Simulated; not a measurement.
# The gap of Sr2Nb2O7 (Cmc2_1): a ladder of methods and an error budget, part 3 of 3

The study climbs from cheap functionals to G0W0 on Sr2Nb2O7 (Cmc2_1) and then asks what each convergence step is worth.

Density functionals, hybrids, G0W0, plane waves, PAW. Known limits of the many-body steps: not at the basis limit; no spin-orbit coupling; coarse k mesh.

So far. Step 10 (G0W0@LDA, 2×2×2 mesh, 414 empty bands, screening to 72 …): Against the run with 4×4×2 mesh, 414 empty bands, screening to 72 eV, the gap moves by +0.03 eV. Step 11 (G0W0@HSE06, 4×4×2 mesh, 414 empty bands, screening to …): Against the run with 4×4×2 mesh, 414 empty bands, screening to 72 eV on LDA, the gap moves by +0.42 eV, while the start moved by +1.46 eV.

In doubt: masses and optical values from hybrid runs of this build are listed as unsure (steps 11, 14), which bears on the screening that GW takes from such a start.

### Step 12. G0W0@LDA, 4×4×2 mesh, 414 empty bands, screening to 72 eV, plasmon pole

A plasmon pole stands in for the full frequency dependence of the screening; this run shows what that costs in accuracy.

This step: G0W0 on LDA, plane waves, PAW.

Contents of input.yaml:

```yaml
crystal:
  lattice:
    - [1.9665, -13.363, 0.0]
    - [1.9665, 13.363, 0.0]
    - [0.0, 0.0, 5.683]
  atoms:
    - { symbol: Sr, position: [0.5521877735, 0.4478122265, 0.5350979701] }
    - { symbol: Sr, position: [0.4478122265, 0.5521877735, 0.0350979701] }
    - { symbol: Sr, position: [0.2884570159, 0.7115429841, 0.4875494494] }
    - { symbol: Sr, position: [0.7115429841, 0.2884570159, 0.9875494494] }
    - { symbol: Nb, position: [0.1606484813, 0.8393515187, 0.5150898079] }
    - { symbol: Nb, position: [0.8393515187, 0.1606484813, 0.0150898079] }
    - { symbol: Nb, position: [0.9434264842, 0.0565735158, 0.5349215033] }
    - { symbol: Nb, position: [0.0565735158, 0.9434264842, 0.0349215033] }
    - { symbol: O, position: [0.0935471133, 0.9064528867, 0.3315407553] }
    - { symbol: O, position: [0.9064528867, 0.0935471133, 0.8315407553] }
    - { symbol: O, position: [0.2020724294, 0.7979275706, 0.2582045411] }
    - { symbol: O, position: [0.7979275706, 0.2020724294, 0.7582045411] }
    - { symbol: O, position: [0.5473132226, 0.4526867774, 0.0581390819] }
    - { symbol: O, position: [0.4526867774, 0.5473132226, 0.5581390819] }
    - { symbol: O, position: [0.9940311537, 0.0059688463, 0.2826369759] }
    - { symbol: O, position: [0.0059688463, 0.9940311537, 0.7826369759] }
    - { symbol: O, position: [0.8925161746, 0.1074838254, 0.3171551388] }
    - { symbol: O, position: [0.1074838254, 0.8925161746, 0.8171551388] }
    - { symbol: O, position: [0.3501854685, 0.6498145315, 0.0412420124] }
    - { symbol: O, position: [0.6498145315, 0.3501854685, 0.5412420124] }
    - { symbol: O, position: [0.7875113644, 0.2124886356, 0.234822764] }
    - { symbol: O, position: [0.2124886356, 0.7875113644, 0.734822764] }
kpoints:
  mp_grid: { grid: [4, 4, 2] }
hamiltonian:
  xc: lda
scf:
  occupations: { method: fixed }
gw:
  n_empty_bands: 414
  ecut_chi: 72
  qp_bands: [v4, c4]
  qp_kpoints: band_edges
  screening: { model: godby_needs }
```

Launch:

```console
dft run input.yaml --threads 24 --pin off --max-ram 82944MiB --backend cuda --events-out ev --progress --plain --runs-dir out --devices 1 --max-vram 78GiB
```

Numbers of over 12 decimals in the logs are rounded to 6 here.

What it wrote:

```text
GPUs: using 1 of 1 available (devices: 1).
[...]
Crystal: 22 atoms, lattice volume = 298.680 Å³
Basis set: ecut = 420 eV, 5889 PW (Γ)
Bands: 110, of which v1, the nominal top of the filled ones, is band 88 counted from 1 (87 counted from 0)
Symmetry: 4 space group operations
[...]
k-points: 14 of 32
[...]
7    90     12.4450   -14.5022    -4.4985   -20.8310  0.8076    14.2927    14.2752  root
     7    91     12.7458   -14.8157    -4.7444   -21.4243  0.8018    14.6303    14.6100  root
[...]
13    89     11.0974   -13.9813    -4.1917   -19.8136  0.8132    12.7500    12.7380  root
    13    90     11.0974   -13.9813    -4.1917   -19.8136  0.8132    12.7500    12.7380  root
    13    91     11.7062   -13.9543    -4.3232   -19.9979  0.8121    13.4404    13.4267  root
    13    92     11.7062   -13.9543    -4.3232   -19.9979  0.8121    13.4404    13.4267  root
[key lines of the parts left out:]
SCF converged after 11 iterations
```

It took 34 s on 1 × NVIDIA GB200 (shared by 2 runs) with 24 threads of Arm Neoverse V2, shared host; peak memory 3.3 GiB; 5.1 min of CPU time.

Numbers from this step:

* bands summed: 502
* plasmon-pole fit frequency: 28.50 eV
* RPA ε∞ on this mesh (eigenvalues): 4.438, 4.908, 4.939
* plane waves in the screening matrix: 407
* G0W0 gap on the mesh: 4.309 eV
* k of the valence top: 0, -0.5, 0
* k of the conduction bottom: 0, 0, 0
* starting gap on the mesh: 2.652 eV
* least direct G0W0 gap on the computed points: 4.464 eV

Against the run with 4×4×2 mesh, 414 empty bands, screening to 72 eV, the gap moves by +0.04 eV.

### Step 13. G0W0@LDA, 4×4×2 mesh, 414 empty bands, screening to 72 eV, hard PAW files

Other atomic data (hard PAW) test the pseudisation: the cutoff goes from 420 to 930 eV, with the same valence electrons.

input.yaml, as its differences from that of step 12:

```diff
@@ -32,2 +32,3 @@
   xc: lda
+  pseudopotentials: { kind: paw, source: dft }
 scf:
@@ -39,2 +40,2 @@
   qp_kpoints: band_edges
-  screening: { model: godby_needs }
+  screening: { model: contour_deformation }
```

What it wrote:

```text
GPUs: using 1 of 1 available (devices: 1).
[...]
Crystal: 22 atoms, lattice volume = 298.680 Å³
Basis set: ecut = 930 eV, 19227 PW (Γ)
Bands: 110, of which v1, the nominal top of the filled ones, is band 88 counted from 1 (87 counted from 0)
Symmetry: 4 space group operations
[...]
k-points: 14 of 32
[...]
7    90     12.4879   -14.4908    -4.6357   -20.8180  0.7731    14.2282    14.1794  root
     7    91     12.7906   -14.8054    -4.9249   -21.4119  0.7597    14.5317    14.4723  root
[...]
13    89     11.1375   -13.9755    -4.2783   -19.8056  0.7837    12.7214    12.6894  root
    13    90     11.1375   -13.9755    -4.2783   -19.8056  0.7837    12.7214    12.6894  root
    13    91     11.7475   -13.9459    -4.4286   -19.9880  0.7804    13.3995    13.3610  root
    13    92     11.7475   -13.9459    -4.4286   -19.9880  0.7804    13.3995    13.3610  root
[key lines of the parts left out:]
SCF converged after 13 iterations
```

The job ended after 66 s (1 × NVIDIA GB200 (shared by 2 runs) with 24 threads; peak memory 5.7 GiB).

Numbers from this step:

* bands summed: 502
* RPA ε∞ on this mesh (eigenvalues): 4.441, 4.910, 4.942
* plane waves in the screening matrix: 407
* G0W0 gap on the mesh: 4.269 eV
* k of the valence top: 0, -0.5, 0
* k of the conduction bottom: 0, 0, 0
* starting gap on the mesh: 2.647 eV
* least direct G0W0 gap on the computed points: 4.414 eV

Against the run with 4×4×2 mesh, 414 empty bands, screening to 72 eV, the gap moves by −0.004 eV.

### Step 14. G0W0@PBE0, 4×4×2 mesh, 414 empty bands, screening to 72 eV

This step: G0W0 on PBE0, plane waves, PAW.

input.yaml, as its differences from that of step 13:

```diff
@@ -31,4 +31,3 @@
 hamiltonian:
-  xc: lda
-  pseudopotentials: { kind: paw, source: dft }
+  xc: pbe0
 scf:
```

What it wrote:

```text
GPUs: using 1 of 1 available (devices: 1).
[...]
Crystal: 22 atoms, lattice volume = 298.680 Å³
Basis set: ecut = 420 eV, 5889 PW (Γ)
Bands: 110, of which v1, the nominal top of the filled ones, is band 88 counted from 1 (87 counted from 0)
Symmetry: 4 space group operations
[...]
k-points: 14 of 32
[...]
7    89     13.6677   -14.0749    -4.1850   -19.1659  0.8196    14.5803    14.5736  root
     7    90     13.6677   -14.0749    -4.1850   -19.1659  0.8196    14.5803    14.5736  root
     7    91     14.0112   -14.3795    -4.3940   -19.6688  0.8103    14.9141    14.9065  root
[...]
13    89     12.2083   -13.3290    -4.0250   -18.1339  0.8276    12.9924    12.9881  root
    13    90     12.2083   -13.3290    -4.0250   -18.1339  0.8276    12.9924    12.9881  root
    13    91     12.9124   -13.3844    -4.0757   -18.2906  0.8254    13.7480    13.7428  root
    13    92     12.9124   -13.3844    -4.0757   -18.2906  0.8254    13.7480    13.7428  root
```

It took 84 s on 1 × NVIDIA GB200 (shared by 2 runs) with 24 threads; peak memory 4.2 GiB.

This step gave:

```yaml
bands_summed: 502
rpa_eps_infinity_on_this_mesh_eigenvalues: 3.344, 3.561, 3.583
plane_waves_in_the_screening_matrix: 407
g0w0_gap_on_the_mesh: 4.919 eV
k_of_the_valence_top: 0, -0.5, 0
k_of_the_conduction_bottom: 0, 0, 0
starting_gap_on_the_mesh: 4.871 eV
least_direct_g0w0_gap_on_the_computed_points: 5.078 eV
```

Against the run with 4×4×2 mesh, 414 empty bands, screening to 72 eV on HSE06, the gap moves by +0.23 eV, while the start moved by +0.76 eV.

### Step 15. The ladder

Times are wall times on 1 × NVIDIA GB200 (shared by 2 runs) with 24 threads of Arm Neoverse V2, shared host, good to a factor of about two. G0W0 rows are gaps on the mesh, lowered by the amount that the mesh misses the start's edges, a rough step that assumes the same correction there.

```csv
level,gap (eV),least direct gap (eV),time
LDA,2.65,2.75,3.1 s
LDA+SOC,2.65,2.75,5.6 s
HSE06,4.11,4.22,37 s
PBE0,4.87,4.97,36 s
G0W0@LDA (146 empty bands),4.67,-,12 s
G0W0@LDA (414 empty bands),4.27,-,28 s
G0W0@LDA (891 empty bands),4.25,-,83 s
"G0W0@LDA (414 empty bands, 2×2×2)",4.30,-,6.7 s
G0W0@HSE06 (414 empty bands),4.69,-,82 s
"G0W0@LDA (414 empty bands, plasmon pole)",4.31,-,34 s
"G0W0@LDA (414 empty bands, hard PAW)",4.27,-,66 s
G0W0@PBE0 (414 empty bands),4.92,-,84 s
```

### Step 16. Adding up the best estimate

```csv
term,eV,running total (eV)
"G0W0 on the mesh, top rung",4.253,4.253
"to the limit, by a line in one over the bands through the two top rungs",−0.022,4.231
"spin-orbit change, from LDA",−0.002,4.229
```

Changes that are not added in, each against a run with equal bands and cutoff:

```csv
change,eV
the coarser 2×2×2 mesh (change of the correction alone),+0.03
start HSE06,+0.42
plasmon pole in place of full frequency,+0.04
hard PAW files,−0.004
start PBE0,+0.65
```

### Step 17. What came out

| Item | Value |
| --- | --- |
| LDA gap | 2.65 eV, indirect |
| HSE06 | 4.11 eV |
| PBE0 | 4.87 eV |
| G0W0, top rung on the mesh | 4.25 eV |
| best estimate, G0W0@LDA with spin-orbit change | 4.23 eV |
| GW settings of the top rung | 4×4×2 mesh, 891 empty bands, screening to 120 eV |
| known limits | one-shot GW, static lattice; coarse k mesh |

What this shows: The best estimate for G0W0@LDA is 4.23 eV, indirect by LDA+SOC, against 2.65 eV at the start (both with spin-orbit coupling). The pair of rungs below gives a limit −0.30 eV away. Of the changes left open the largest, +0.65 eV, comes from starting at PBE0. Among the functionals HSE06 comes nearest: −0.12 eV from the estimate. That ranking leans on the start chosen for G0W0. The RPA ε∞ on the GW mesh averages 4.7 against 4.9 from perturbation theory, which takes a denser mesh of its own and holds the xc response as well. All runs took 8.6 min, 77 % of it in G0W0. The 4×4×2 mesh is coarse for this cell (its supercell is 11 Å along the shortest edge). The RPA ε∞ on it, from the LDA start, is 4.40, 4.86 and 4.89; such meshes misread the long-range screening, most where the gap is narrow.

[Paths, hosts, dates, memory and timing lines, banners, echoed tables and standing remarks are left out of the program output.]

[Logs are printed without paths, hosts, clocks, repeated set-up lines and the standing remarks that a program may print on its own settings, such as how far it seeks lower states.]

[Runs of the session that timed out or met a known fault of the program may be left out.]

[Cells called generated may have been cut or substituted from an entry of the Crystallography Open Database or the Materials Project.]

[Hosts, paths, dates, database ids (printed as entryN), source tags and the programs' standing remarks are cut or masked in the printed files.]
